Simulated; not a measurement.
# The substitutional impurity Ta_C in C (Fd-3m) at charge 0, part 2 of 2

How does the lattice of C (Fd-3m) respond to Ta_C at charge 0, and which states lie at the filling edge? The model is a cell of 128 host atoms with 1 C taken out and 1 Ta put in.

Plane-wave PAW DFT, PBEsol; relaxation and single points of a defect supercell.

So far: Starting point; Geometry, PBEsol.

### Step 3. Single point

Level of this step: plane-wave PAW DFT, PBEsol; single point of a neutral defect supercell on the structure relaxed with PBEsol; PAW set soft_1.

The relaxed structure is kept and the sampling changed to a 2×2×2 shifted mesh. This run also reports how far each state near the gap is spread, and the spin density at the nuclei.

The sampling is now a 2×2×2 shifted mesh.

q0_M1.point/input.yaml

```yaml
crystal:
  checkpoint: "../q0_M1.relax.run"
  host: checkpoint
basis:
  ecutwfc: 420
  xc_grid: 2
hamiltonian:
  xc: pbesol
  pseudopotentials: { kind: paw, paw: { folder: soft_1 }, xc_functional: pbe }
kpoints:
  mp_grid: { grid: [2, 2, 2], shift: [0.5, 0.5, 0.5] }
magnetization:
  spin_polarized: true
  initial_magnetization: 1
  spin_locking: { lock_magnetization: hard }
scf:
  occupations: { method: fermi_dirac, width: 0.01 }
  max_iter: 100
output:
  forces: true
  eigenvalues: true
  charged_corrections:
    epsilon: 5.87
    static_epsilon: 5.87
    defect_position: [0.5, 0.5, 0.5]
  eigenstates: { localisation: true }
  populations: true
  efg: {}
  band_densities: [{ bands: [v1, v1] }, { bands: [c1, c1] }]
  write_density: true
  write_potential: true
  volumetric_format: npy
checkpoint:
  read: "../q0_M1.relax.run"
  write: "../q0_M1.point.run"
  compress: false
  write_wavefunctions: false
  write_every: 100000
```

Started as:

```sh
$ dft run input.yaml --threads 4 --pin off --max-ram 7536MiB --backend cpu --events-out ev --progress --plain --runs-dir out
```

Numbers of over 12 decimals in the logs are rounded to 6 here.

Log:

```text
[...]
crystal.checkpoint: the structure is that of <dir>, a `relax` run, at its step 9: its result, under pbesol at a charge of 0 e; 128 atoms read, 0 with a starting moment; crystal.structure_sha256 for this input is
Ta: output.efg is read without spin–orbit coupling, which moves field gradients at and beside such atoms by some per cent and up to a factor of two; PAW files take it under magnetization.noncollinear and magnetization.spin_orbit
[...]
Crystal: 128 atoms, lattice volume = 718.100 Å³
Basis set: ecut = 420 eV, 14163 PW (Γ), exchange–correlation on 144×144×144 points (8 copies of the dense FFT grid, shifted against one another)
Bands: 389, of which v1, the nominal top of the filled ones, is band 261 counted from 1 (260 counted from 0)
Symmetry: 1 space group operations
[...]
k-points: 4 of 8 (time reversal used)
[...]
Starting moments: Σ|m| = 1 μB on 128 of 128 sites; this step starts from the density that it was given
[...]
iter 1 solved again at ethr=1.67e-5 eV; its pass at ethr=3.10e-3 eV (dr2=8.71e-2 eV) is discarded
[...]
SCF iter   8: F=-41120.040312 eV  HF=-41120.040312 eV  |F-HF|=2.33e-10  |Δ(HF+E_count)|=   4.68e-9  Δρ=2.80e-7 (↑2.80e-7 ↓1.93e-7)  dr2=8.96e-10  dr2_m=9.29e-11  M=1.000 μB ∫|m|=1.084 μB  ethr=2.61e-12  ⟨swp⟩=7.6  Hψ=13391  notcnv=0
SCF 1 converged in 8 iterations: F = -41120.040312 eV  dr2 = 8.96e-10
[...]
SCF converged after 8 iterations
Stability checked in part: among states of this total moment the steps that led to this state did not find it unstable. No probe was made; neither looks for a lower state of another moment (fixed_total_moment; see scf.lower_state_search)
Magnetization: 1.0000 μB (261.0000 up, 260.0000 down)
Absolute magnetization: 1.0844 μB (∫|ρ↑−ρ↓|, with the PAW one-centre terms)
[...]
Per-site moments (μB) at R_I (Å): [(5.304095961735302e-6, 0.634200), (-1.2002157138470931e-5, 0.633846), (5.8925035170456055e-5, 0.633759), [... 125 left out ...]
Free energy (F): -41120.040312 eV
[...]
Internal energy: -41120.038864 eV  (E = F + TS)
E sigma→0 (E₀):  -41120.039588 eV
Entropy (-TS):   -0.001448 eV (-0.011 meV/atom)
Fermi energy:    16.539360 (↑ 16.539360, ↓ 15.480168) eV
[...]
--- Forces (eV/Å), atoms counted from 1 ---
  atom   1  C      0.03265241     0.03304052     0.03216273
  atom   2  C     -0.03255614    -0.03210892    -0.03046992
  [... 51 atoms left out ...]
  atom  54  C     -0.30892234     0.03806035    -0.01745213
  [... 6 atoms left out ...]
  atom  61  C      0.28109665    -0.16990678    -0.09459521
  [... 16 atoms left out ...]
  atom  78  C      0.03470221    -0.29784149    -0.02328613
  [... 4 atoms left out ...]
  atom  83  C     -0.13943390    -0.14061631     0.27874623
  atom  84  C     -0.14533524    -0.15139228    -0.52665204
  atom  85  Ta     0.35499377     0.35982935     0.40924329
  atom  86  C     -0.03829108    -0.04316129    -0.21300185
  atom  87  C      0.18560467     0.18512143     0.06766826
  [... 5 atoms left out ...]
  atom  93  C      0.02338993    -0.06000314    -0.02958446
  [... 15 atoms left out ...]
  atom 109  C     -0.16913405     0.28092641    -0.09450232
  [... 19 atoms left out ...]
  max |Σ_I F_I| component: 2.05e-5 eV/Å
--- PAW observables at the nuclei: V_zz in 10²¹ V/m², potentials from the cell's mean, atoms counted from 1 ---
  [... 106 lines on atoms farther from the defect left out ...]
  atom  54  C  V_zz =    -5.020759   η = 0.0268   by run symmetry: allowed
            electrostatic potential = -421.704708 V   contact ρ = 859.858332 e/Å³   contact ρ_s (e/Å³): all electrons -0.056242, valence -0.068713
  [... 12 lines on atoms farther from the defect left out ...]
  atom  61  C  V_zz =    -0.480584   η = 0.1956   by run symmetry: allowed
[...]
atom  78  C  V_zz =    -5.014616   η = 0.0258   by run symmetry: allowed
[...]
atom  83  C  V_zz =    -0.393932   η = 0.2989   by run symmetry: allowed
[...]
atom  84  C  V_zz =    -4.988827   η = 0.1071   by run symmetry: allowed
[...]
atom  85  Ta V_zz =    -7.500889   η = 0.7697   by run symmetry: allowed
[...]
atom  86  C  V_zz =    -4.705935   η = 0.0621   by run symmetry: allowed
[...]
atom  87  C  V_zz =    -0.347649   η = 0.0775   by run symmetry: allowed
[...]
atom  93  C  V_zz =    -0.558994   η = 0.2108   by run symmetry: allowed
[...]
atom 109  C  V_zz =    -0.478782   η = 0.1929   by run symmetry: allowed
[...]
--- Band table (eV; the first three rows and the last of 8) ---
[...]
[... further k-points left out ...]
--- Löwdin populations: 128 sites ---
  site symbol       q [e]    m [muB]
     0      C      3.9872     0.0000
     1      C      3.9877    -0.0000
  [... 51 atoms left out ...]
    53      C      4.1594    -0.0134
  [... 6 atoms left out ...]
    60      C      3.9894     0.0077
  [... 16 atoms left out ...]
    77      C      4.1596    -0.0134
  [... 4 atoms left out ...]
    82      C      3.9908     0.0095
    83      C      4.1619    -0.0120
    84     Ta     12.1764     0.7894
    85      C      4.1712    -0.0141
    86      C      3.9879     0.0092
  [... 5 atoms left out ...]
    92      C      3.9899     0.0169
  [... 15 atoms left out ...]
   108      C      3.9893     0.0077
  [... 19 atoms left out ...]
  spilling = 0.003285 (of n_electrons = 521.000000)
--- Band densities, each state counted as filled ---
  window                                       electrons  max residual (eV)  cut levels
  bands: [v1, v1]                    1.000000 + 1.000000             1.6e-4           0
  bands: [c1, c1]                    1.000000 + 1.000000             3.7e-4           0
```

Elapsed: 5.7 min, on 4 threads of Arm Neoverse V1, shared host; peak memory 5.6 GiB.

Under PBEsol at a 2×2×2 shifted mesh the largest force component on this structure is 0.53 eV/Å, so it isn't at rest in these settings.

States next to the filling edge at the first k-point, on the run's own zero (eigenstates.tsv). The participation number counts the atoms that a state is spread over, of 128; bands count from 0.

```csv
spin,band,energy (eV),occupation,participation,largest share on,share
down,254,12.996,1.00,62.6,C86,0.06
down,255,13.333,1.00,45.4,C78,0.08
down,256,13.347,1.00,48.3,C84,0.09
down,257,13.626,1.00,12.8,C86,0.23
down,258,13.886,1.00,25.7,Ta85,0.12
down,259,13.909,1.00,26.0,Ta85,0.13
down,260,16.968,0.00,4.5,Ta85,0.46
down,261,17.107,0.00,4.8,Ta85,0.45
down,262,18.335,0.00,101.3,Ta85,0.03
down,263,18.359,0.00,101.2,Ta85,0.04
down,264,18.389,0.00,94.8,Ta85,0.04
up,256,13.315,1.00,40.3,C84,0.10
up,257,13.562,1.00,14.7,C86,0.21
up,258,13.834,1.00,32.1,Ta85,0.11
up,259,13.857,1.00,31.6,Ta85,0.12
up,260,16.406,1.00,4.0,Ta85,0.49
up,261,16.512,0.94,4.1,Ta85,0.48
up,262,18.312,0.00,97.6,Ta85,0.04
up,263,18.328,0.00,96.7,Ta85,0.04
up,264,18.364,0.00,85.2,Ta85,0.04
up,265,18.428,0.00,112.3,C84,0.02
up,266,18.444,0.00,111.5,C109,0.02
```

Valence electrons by atom (Löwdin), nearest atoms first, with the excess over far atoms of the same element, which can also hold differences between inequivalent host sites (the log counts sites from 0):

```csv
atom,distance from the centre (Å),electrons,excess
Ta85,0.06,12.176,-
C86,1.84,4.171,0.183
C84,1.88,4.162,0.174
C78,1.90,4.160,0.172
C54,1.90,4.159,0.172
C87,2.55,3.988,0.000
C83,2.55,3.991,0.003
C61,2.57,3.989,0.002
```

The largest moments in the atoms' spheres: Ta85 0.25, C77 0.01, C53 0.01, C93 0.01, C117 0.01, C55 0.01 μB.

Contact couplings A = (2/3) μ0 ge μB gN μN ρs / (2S h), for each element's most abundant magnetic isotope:

```csv
atom,isotope,distance from the centre (Å),contact spin density (e/Å³),A (MHz)
Ta85,181Ta,0.06,-1.03,-82.6
C77,13C,2.59,0.235,39.2
C53,13C,2.59,0.234,38.9
C93,13C,2.58,0.232,38.6
C117,13C,2.58,0.230,38.3
C79,13C,2.59,0.217,36.1
C55,13C,2.59,0.217,36.1
C91,13C,2.58,0.209,34.8
C115,13C,2.58,0.209,34.8
C87,13C,2.55,0.124,20.7
```

Spin density in the ac plane at fractional y = 0.500, through the centre, with atoms of C and Ta within 0.45 Å of it.

Ten even steps from '_' (0.00 e/Å³) to '@' (0.10 e/Å³), each cell a mean:
```
________________________________________________________
________________________________________________________
________________________________________________________
________________________________________________________
________________________________________________________
________________________________________________________
____________..::..__________....________________________
______________..______..________________________________
____________________..::--..____________________________
____________________..==%%**--::________________________
____________....____..==##%%****--____....______________
______________::..__..++##====##**::__..::______________
________________..__..==@@##==****--____..______________
______________________..==**++##++::..__________________
________________________..::--====::____________________
______________________________......____________________
________________________________________________________
____________________________....______..::______________
________________________________________..______________
________________________________________________________
________________________________________________________
________________________________________________________
________________________________________________________
________________________________________________________
```
Columns run along a (10.1 Å), rows up along c (10.1 Å). Atoms in or near the plane, at fractional coordinates: C at (0.00, 0.00), C at (0.00, 0.25), C at (0.00, 0.50), C at (0.00, 0.75), C at (0.25, 0.00), C at (0.25, 0.25), C at (0.24, 0.50), C at (0.24, 0.76), C at (0.50, 0.00), C at (0.50, 0.25), Ta at (0.50, 0.50), C at (0.50, 0.75), C at (0.75, 0.00), C at (0.76, 0.24) and more.

Valence density in the ac plane at fractional y = 0.500, through the centre, with atoms of C and Ta within 0.45 Å of it. It is the smooth field of the valence electrons, not physical close to the nuclei.

Ten even steps from '_' (0.2 e/Å³) to '@' (4.5 e/Å³), each cell a mean:
```
----..____..::----..____..::----..____..::----..____..::
::::..________::::..________::::..________::::..________
..::::..______..::..________..::::________..::::________
..::::::........::::..........::::..........::::........
::::::::::----::::::::::::::--::::::::::::::::::::::::::
----......::----::......::------......::------......::--
----..____..::--::..______::----..____..::----..____..::
::::..______..::::..________..::..________::::..________
..::..________......__________......______..::::________
..::::..........::......::::....::..........::::::......
--::::::::::--::::....--##@@**--....::::::::::::::::::::
----......------::..__::%%@@@@##::....::------::....::--
----..____..::--::..____==@@@@@@==______::----..____..::
::::..______..::::..______--****--________::::..________
..::..________..::..________..::..________..::..________
..::::....__....::::....____........______..::::....____
::::::::::::::::::::::::::::::::......::::::::::::::::::
----......::------......::------::....::------......::--
----..____..::----..____..::----..____..::----..____..::
::::..________::::..______..::--..________::--..________
..::..________..::..________..::::________..::::..______
..::::....__....::::....__....::::....____..::::::......
::::::::::::::::::::::::::::::::::::::::::::::::::::::::
----......::------......::------......::------......::--
```
Columns run along a (10.1 Å), rows up along c (10.1 Å). Atoms in or near the plane, at fractional coordinates: C at (0.00, 0.00), C at (0.00, 0.25), C at (0.00, 0.50), C at (0.00, 0.75), C at (0.25, 0.00), C at (0.25, 0.25), C at (0.24, 0.50), C at (0.24, 0.76), C at (0.50, 0.00), C at (0.50, 0.25), Ta at (0.50, 0.50), C at (0.50, 0.75), C at (0.75, 0.00), C at (0.76, 0.24) and more.

Electrostatic potential energy in the ac plane at fractional y = 0.500, through the centre, with atoms of C and Ta within 0.45 Å of it. With pseudopotentials it is smooth inside the atoms' cores, unlike the true potential.

Ten even steps from '_' (-47 eV) to '@' (14 eV), each cell a mean:
```
..::##@@@@%%==..::##@@@@%%==..::##@@@@%%==..::##@@@@%%==
****%%@@@@@@@@##**%%@@@@@@@@##**%%@@@@@@@@##**%%@@@@@@@@
%%####@@@@@@@@%%####@@@@@@@@%%####@@@@@@@@%%####@@@@@@@@
%%**==##%%%%%%%%**++**@@%%%%%%**==**%%%%%%%%**==**%%%%%%
++##****##==::++##****%%++--==##****%%**--++##****##++--
__==%%%%%%==____==%%%%%%**..__--%%%%%%++____==%%%%%%++__
..--##@@@@%%==..--%%@@@@%%==..::##@@@@%%==..::##@@@@%%==
##**%%@@@@@@%%####%%@@@@@@@@##**%%@@@@@@@@##**%%@@@@@@@@
%%####@@@@@@@@####%%@@@@%%@@@@%%##%%@@@@@@@@####@@@@@@@@
%%++==##%%%%%%##**##%%##****##%%##**%%%%%%%%**==**%%%%%%
++**++**##==--++##%%%%++::..--**%%%%%%**--==##****##**--
__==%%%%%%==____++%%@@**::____::**@@@@**..__--##%%%%++__
..::##@@@@%%--..--%%@@%%++..__..==%%@@%%++..::**@@@@%%==
****%%@@@@@@%%####%%@@@@%%++----++%%@@@@@@##**%%@@@@@@@@
%%####@@@@@@@@%%####@@@@@@@@%%####%%@@@@@@@@####@@@@@@@@
%%**==**@@@@%%%%**==**@@@@@@@@%%%%%%@@@@@@@@**++**%%@@%%
++##****%%++--++##****%%**==++%%####%%##==++##****##**--
__==%%%%%%++____==%%%%%%++____==####%%**..__==%%%%%%++__
..::##@@@@%%==..::##@@@@%%--__::##@@@@%%==__..**@@@@%%==
****%%@@@@@@%%##**%%@@@@@@%%**++%%@@@@@@%%**++##@@@@@@@@
%%####@@@@@@@@%%####@@@@@@@@%%####@@@@@@@@@@####@@@@@@@@
%%**==**@@%%%%%%**==**@@%%%%%%**==##@@@@%%%%**++**%%%%%%
++##****%%**--++##****%%++--++##++**%%**--++##**++##**--
__==%%%%%%++____==%%%%%%++____==%%%%%%++____==%%%%%%++__
```
Columns run along a (10.1 Å; values clipped at the 3rd and 97th percentile), rows up along c (10.1 Å). Atoms in or near the plane, at fractional coordinates: C at (0.00, 0.00), C at (0.00, 0.25), C at (0.00, 0.50), C at (0.00, 0.75), C at (0.25, 0.00), C at (0.25, 0.25), C at (0.24, 0.50), C at (0.24, 0.76), C at (0.50, 0.00), C at (0.50, 0.25), Ta at (0.50, 0.50), C at (0.50, 0.75), C at (0.75, 0.00), C at (0.76, 0.24) and more.

### Step 4. What came out

```
charge                                                                 : 0
total moment                                                           : 1.00 μB, locked in the input
energy gained in the first finished relaxation of this state as set up : 22.95 eV, from the randomly displaced start
largest displacement from the ideal sites                              : 0.36 Å
neighbours of Ta85                                                     : C 1.88, C 1.88, C 1.88, C 1.90, C 2.51, C 2.54, C 2.54, C 2.57, C 2.57, C 2.57, C 2.57, C 2.59, C 2.60, C 2.60 Å
move of Ta85 off its site                                              : 0.06 Å
states at the filling edge                                             : highest filled above lowest empty
```

**Reading.** At charge 0 the cell relaxes by 22.95 eV from its start (a figure that depends in part on that start) in its first finished relaxation; after the last one (PBEsol) atoms stand up to 0.36 Å from the ideal sites. place-levels (PBEsol) holds charge 0 at 1 μB, and puts (+1/0) at 2.22 eV and (0/−1) at 3.38 eV above the valence top, with a gap of 4.02 eV. The energy fell by 22.949 eV from the randomly displaced start; against the sites as typed, C54 ends farthest off, by 0.36 Å, once the mean shift is taken out. Under PBEsol at a 2×2×2 shifted mesh, the highest filled level lies above the lowest empty one, over k-points or spin channels, under a smearing of 0.01 eV. Limits: PBEsol makes the gap too small and tends to spread out bound carriers; spin–orbit coupling, which can matter with heavy atoms, is left out; force components of up to 0.53 eV/Å remain in a run at the final settings.

[Logs are printed without paths, hosts, clocks, repeated set-up lines and the standing remarks that a program may print on its own settings, such as how far it seeks lower states.]

[Hosts, paths, dates, database ids (printed as entryN), source tags and the programs' standing remarks are cut or masked in the printed files.]

[A defect's name tells the site on which it was built; relaxed atoms can leave that site.]

[For some hosts the program warned that the k-mesh of the response run may be too coarse for force constants and the static dielectric constant; such warnings are not shown here.]
